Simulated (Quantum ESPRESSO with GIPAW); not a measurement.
# Solid-state NMR of CaO (Lime) by GIPAW

Wanted: NMR shieldings for each site of CaO (Lime).

**The experiment.** The 43Ca shift is 136 ppm against aqueous Ca2+, in “First Principles NMR Study of Fluorapatite under Pressure” (2012; arXiv:1207.6213), quoting earlier work. The 17O shift is 294 ppm against liquid water, in “NMR shieldings from density functional perturbation theory: GIPAW versus all-electron calculations” (2016; arXiv:1609.03770), quoting earlier work.

Program: Quantum ESPRESSO with GIPAW 8.0dev (patched build). Level of theory: DFT, PBEsol, plane-wave PAW (pslibrary 1.0.0 recipes), scalar-relativistic, GIPAW; a patched development version of the program. Results are calculated unless marked as measured.

## Step 1: Starting point

It takes space group Fm-3m (No. 225, cubic). The conventional cell has a = 4.813 Å, b = 4.813 Å, c = 4.813 Å, α = 90.00°, β = 90.00°, γ = 90.00°. Ca has 6 O at 2.41 Å nearest. Nearest to O lie 6 Ca at 2.41 Å. Farther neighbours and most contacts between anions are not listed.

The cell is an entry of the Crystallography Open Database.

## Step 2: Self-consistent run

First the ground state. The response equations take the occupied wavefunctions as exact, so conv_thr is set much tighter than for an energy. No empty states are asked for: the response is solved without them. The mesh has a spacing of 0.33 Å⁻¹ at most. The PAW files were made with ld1.x from the pslibrary 1.0.0 recipes, with GIPAW reconstruction switched on.

Input file scf.in:

```
&control
  calculation = 'scf'
  prefix = 'x'
  outdir = './tmp/'
  pseudo_dir = './'
/
&system
  ibrav = 0
  nat = 2
  ntyp = 2
  ecutwfc = 55
  ecutrho = 330
  nbnd = 8
/
&electrons
  conv_thr = 1.0d-10
  mixing_beta = 0.7
  electron_maxstep = 100
/
ATOMIC_SPECIES
  Ca 40.078 Ca.pbesol-spn-kjpaw_psl.1.0.0-gipaw.UPF
  O 15.999 O.pbesol-n-kjpaw_psl.1.0.0-gipaw.UPF
CELL_PARAMETERS angstrom
  0.00000000 2.40650000 2.40650000
  2.40650000 0.00000000 2.40650000
  2.40650000 2.40650000 0.00000000
ATOMIC_POSITIONS crystal
  Ca 0.00000000 0.00000000 0.00000000
  O 0.50000000 0.50000000 0.50000000
K_POINTS automatic
  7 7 7 0 0 0
```

Run with:

```bash
$ mpirun -np 4 pw.x -nk 4 -in scf.in > scf.out
```

The program printed:

```text
using ibrav=0 with symmetry is DISCOURAGED, use correct ibrav instead

     bravais-lattice index     =            0
     lattice parameter (alat)  =       6.4313  a.u.
     unit-cell volume          =     188.0980 (a.u.)^3
     number of atoms/cell      =            2
     number of atomic types    =            2
     number of electrons       =        16.00
     number of Kohn-Sham states=            8
     kinetic-energy cutoff     =      55.0000  Ry
     charge density cutoff     =     330.0000  Ry
     scf convergence threshold =      1.0E-10
     mixing beta               =       0.7000
     number of iterations used =            8  plain     mixing
     Exchange-correlation= SLA-PW-PSX-PSC
                           (   1   4  10   8   0   0   0)
[...]
Ca               10.00    40.07800     Ca( 1.00)
     O                 6.00    15.99900     O ( 1.00)

     48 Sym. Ops., with inversion, found
[...]
number of k points=    20
[...]
Dense  grid:    19027 G-vectors     FFT dimensions: (  40,  40,  40)

     Smooth grid:    10417 G-vectors     FFT dimensions: (  32,  32,  32)

     Check: negative core charge=   -0.000004

     Initial potential from superposition of free atoms

     starting charge      15.9954, renormalised to      16.0000
     Starting wfcs are   12 randomized atomic wfcs

     Self-consistent Calculation

     iteration #  1     ecut=    55.00 Ry     beta= 0.70
     Davidson diagonalization with overlap
     ethr =  1.00E-02,  avg # of iterations =  1.0

     total energy              =    -172.69097364 Ry
     estimated scf accuracy    <       0.74025634 Ry

     iteration #  2     ecut=    55.00 Ry     beta= 0.70
     Davidson diagonalization with overlap
     ethr =  4.63E-03,  avg # of iterations =  6.6

     total energy              =    -172.99858974 Ry
     estimated scf accuracy    <       1.85009752 Ry

     iteration #  3     ecut=    55.00 Ry     beta= 0.70
     Davidson diagonalization with overlap
     ethr =  4.63E-03,  avg # of iterations =  3.8

     total energy              =    -172.90570092 Ry
     estimated scf accuracy    <       0.39931861 Ry

[...]
c_bands:  4 eigenvalues not converged
     c_bands: 12 eigenvalues not converged on the other pools
[...]
c_bands: 5 eigenvalues not converged on the other pools
[...]
c_bands:  3 eigenvalues not converged
     c_bands: 32 eigenvalues not converged on the other pools
[...]
c_bands:  3 eigenvalues not converged
     c_bands:  2 eigenvalues not converged
     c_bands: 20 eigenvalues not converged on the other pools
[...]
total energy              =    -173.24746745 Ry
[...]
iteration # 54     ecut=    55.00 Ry     beta= 0.70
     Davidson diagonalization with overlap
     ethr =  2.15E-12,  avg # of iterations = 12.1

     total energy              =    -173.24746745 Ry
     estimated scf accuracy    <          1.5E-10 Ry

     iteration # 55     ecut=    55.00 Ry     beta= 0.70
     Davidson diagonalization with overlap
     ethr =  9.20E-13,  avg # of iterations =  1.9

     End of self-consistent calculation
     [one-electron energies left out]

!    total energy              =    -173.24746745 Ry
     total all-electron energy =     -1509.416438 Ry
     estimated scf accuracy    <          8.5E-11 Ry

     The total energy is the sum of the following terms:
     one-electron contribution =     -23.98428455 Ry
     hartree contribution      =      20.75803096 Ry
     xc contribution           =     -19.52722052 Ry
     ewald contribution        =     -82.93439277 Ry
     one-center paw contrib.   =     -67.55960057 Ry

     convergence has been achieved in  55 iterations
[...]
JOB DONE.
```

Run time: 12 s. Hardware: 4 MPI ranks of Arm Neoverse V2, shared host; peak memory 0.38 GiB.

It converged in 55 cycles to an estimated accuracy of 9e-11 Ry, on 20 irreducible k-points.

## Step 3: GIPAW: job nmr

The job finds the current that a weak uniform field induces (applied as a long wave, q_gipaw) and the field that this current makes at each nucleus. On atoms with p or d valence electrons much of the paramagnetic part arises close to the nucleus, where the PAW partial waves rebuild the true states. pawproj makes the reconstruction use the PAW data sets' own projectors.

Input file nmr.in:

```
&inputgipaw
  job = 'nmr'
  prefix = 'x'
  tmp_dir = './tmp/'
  restart_mode = 'from_scratch'
  verbosity = 'low'
  q_gipaw = 0.01
  spline_ps = .true.
  conv_threshold = 1.0d-11
  use_nmr_macroscopic_shape = .false.
  pawproj(1) = .true.
  pawproj(2) = .true.
/
```

Run with:

```bash
$ mpirun -np 4 gipaw.x -in nmr.in > nmr.out
```

The program printed:

```text
[banner, memory and clock lines left out]
[a note of our patched build left out]

     Parallelizing q-star over 1 images

     IMPORTANT: XC functional enforced from input :
     Exchange-correlation= PBESOL
                           (   1   4  10   8   0   0   0)
     Any further DFT definition will be discarded
     Please, verify this is what you really want

     Check: negative core charge=   -0.000004
[...]
projs nearly linearly dependent: l=0  n1,n2= 1, 2  s=  0.99168239
[...]
alpha_pv=     74.8223 eV

     spline_ps is .false., expect some extrapolation errors

     q-space interpolation up to    66.00 Rydberg

     GIPAW job: nmr
     NMR macroscopic correction: no
[...]
Computing the magnetic susceptibility     isolve=0    ethr=  0.1000E-10
     Starting from scratch
     k-point #    1 of    20      pool #  1    cpu time:       0.5
[...]
End of magnetic susceptibility calculation

     f-sum rule (1st term):
           -15.9809         -0.0000         -0.0000
            -0.0000        -15.9809         -0.0000
             0.0000         -0.0000        -15.9809

     f-sum rule (2nd term):
            -0.4468          0.0000         -0.0000
             0.0000         -0.4468         -0.0000
            -0.0000         -0.0000         -0.4468

     f-sum rule (should be   -16.4270):
           -16.4278         -0.0000         -0.0000
            -0.0000        -16.4278         -0.0000
             0.0000         -0.0000        -16.4278

[... susceptibilities left out ...]
     Contributions to the NMR chemical shifts: -------------------------------

     Macroscopic shape contribution in ppm:                    0.00
             0.0000          0.0000          0.0000
             0.0000          0.0000          0.0000
             0.0000          0.0000          0.0000

     Core contribution in ppm:

     Atom  1  Ca  pos: (  0.000000  0.000000  0.000000)  core sigma:        1264.01
     Atom  2  O   pos: (  0.707107  0.707107  0.707107)  core sigma:         270.50

     Bare contribution in ppm:

     Atom  1  Ca  pos: (  0.000000  0.000000  0.000000)  bare sigma:          71.90
[...]
Atom  2  O   pos: (  0.707107  0.707107  0.707107)  bare sigma:         -53.13
[...]
Diamagnetic contribution in ppm:

     Atom  1  Ca  pos: (  0.000000  0.000000  0.000000)  dia sigma:          -3.39
[...]
Atom  2  O   pos: (  0.707107  0.707107  0.707107)  dia sigma:          17.27
[...]
Paramagnetic contribution in ppm:

     Atom  1  Ca  pos: (  0.000000  0.000000  0.000000)  para sigma:        -636.74
[...]
Atom  2  O   pos: (  0.707107  0.707107  0.707107)  para sigma:        -172.14
[...]
Paramagnetic US occ-occ contribution in ppm:

     Atom  1  Ca  pos: (  0.000000  0.000000  0.000000)  para_oo sigma:          -2.34
[...]
Atom  2  O   pos: (  0.707107  0.707107  0.707107)  para_oo sigma:           2.11
[...]
Paramagnetic US L_R Q_R contribution in ppm:

     Atom  1  Ca  pos: (  0.000000  0.000000  0.000000)  para_lq sigma:         259.91
[...]
Atom  2  O   pos: (  0.707107  0.707107  0.707107)  para_lq sigma:        -229.10
[...]
Total NMR chemical shifts in ppm: ---------------------------------------
     (adopting the Simpson convention for anisotropy and asymmetry)-----------

     Atom  1  Ca  pos: (  0.000000  0.000000  0.000000)  Total sigma:         953.35
           953.3510          0.0000         -0.0000
            -0.0000        953.3510          0.0000
            -0.0000          0.0000        953.3510

     Ca      1    anisotropy:     -0.00    eta:    0.0000
[...]
Atom  2  O   pos: (  0.707107  0.707107  0.707107)  Total sigma:        -164.49
          -164.4893         -0.0000         -0.0000
            -0.0000       -164.4893         -0.0000
            -0.0000         -0.0000       -164.4893

     O       2    anisotropy:     -0.00    eta:    0.0000
[...]
```

Elapsed: 22 s, on 4 MPI ranks; peak memory 0.23 GiB.

The f-sum rule is met to 8.0e-4 of 16.4 (0.005 %). Converged shieldings require that this miss be small, but a small miss does not prove them.

From the symmetric part of each tensor, with principal values σ11 ≤ σ22 ≤ σ33: σ_iso is their mean, the span is σ33 − σ11 and the skew 3(σ_iso − σ22)/span. (gipaw.x prints an anisotropy in another convention.)

```
site  atom no.  atoms in cell  σ_iso (ppm)  span (ppm)  skew
  Ca         1              1          953           0     -
   O         2              1       -164.5         0.0     -
```

The macroscopic shape term is switched off. For a spherical sample the valence susceptibility of this run would add about 6 ppm to every site, a rough estimate, since the susceptibility converges slowly and lacks part of the PAW terms. Differences within the crystal don't depend on it, but shieldings of different compounds can't be compared to better than a few ppm without it.

Ca and O sit on cubic site symmetry, where the tensor must be isotropic.

## Step 4: Sites, surroundings and shifts

Covalently bonded atoms count as neighbours within 1.18 times the sum of their radii. Otherwise a cation's neighbours lie within 1.2 times its shortest bond (1.3 for large cations, each anion's radius taken off where they differ), and an anion's are the cations that count it.

```
site  atom no.  atoms in cell  surroundings  bonds (Å)  σ_iso (ppm)
  Ca         1              1          CaO6      2.406          953
   O         2              1  bound to Ca6      2.406       -164.5
```

## Step 5: Against experiment

Without a fitted line the measured shift still tests the calculation: for an exact theory σ + δ is one number for all compounds of a nucleus, up to the shape term, which is left out of σ and differs by some ppm between compounds.

```
nucleus, site  σ_iso (ppm)  measured δ (ppm)  σ + δ (ppm)                             σ + δ of other compounds, same level
     43Ca, Ca          953               136         1089                        CaCl2 1083, Ca(OH)2 1091, CaSO4·2H2O 1115
       17O, O       -164.5               294        129.5  BaTiO3 176.7, BaTiO3 183.1, BaTiO3 193.5, TiO2 204.1, BaO 133.9
```

## Step 6: Results

| Property | Result |
| --- | --- |
| 17O shielding without shape term | -164.5 ppm |
| 43Ca shielding without shape term | 953 ppm |

**Reading.** 17O has one site (bound to Ca6), with isotropic shielding -164.5 ppm (shape term left out). A shift needs a reference, δ = σ_ref − σ, fixed on measured compounds; for 17O of this kind at this level too few were at hand, or they scattered too widely about a line, so none is given. For 43Ca, σ + δ is 1089 ppm here and 1096 ppm on average over 3 other sites: with that reference and slope one the shift would be off by +7 ppm, but those sites themselves spread over 32 ppm, so no one reference serves this kind. For 17O, σ + δ is 129.5 ppm here and 174.1 ppm on average over 6 other sites: with that reference and slope one the shift would be off by +44.6 ppm. No sound run at another cutoff or mesh is at hand, so convergence rests on the f-sum rule and on experience with these files. Semilocal functionals place the empty 3d states of Ca too low, which is known to deshield neighbouring O too much. This build of gipaw.x prints that it is not audited and that its numbers are no references by themselves. It also reports spline_ps as false although the input sets it; why was not traced. pw.x warned of eigenvalues not converged in some cycles of 6 ground-state runs, which then met the threshold.

[Banner, clock, file and message-heading lines were taken out of the pw.x and gipaw.x logs.]

[Logs are printed without paths, hosts, clocks, repeated set-up lines and the standing remarks that a program may print on its own settings, such as how far it seeks lower states.]

[Hosts, paths, dates, database ids (printed as entryN), source tags and the programs' standing remarks are cut or masked in the printed files.]

[Where no reference line passes its bar on scatter, no shift is given, so a measured shift of this compound may stand uncompared.]
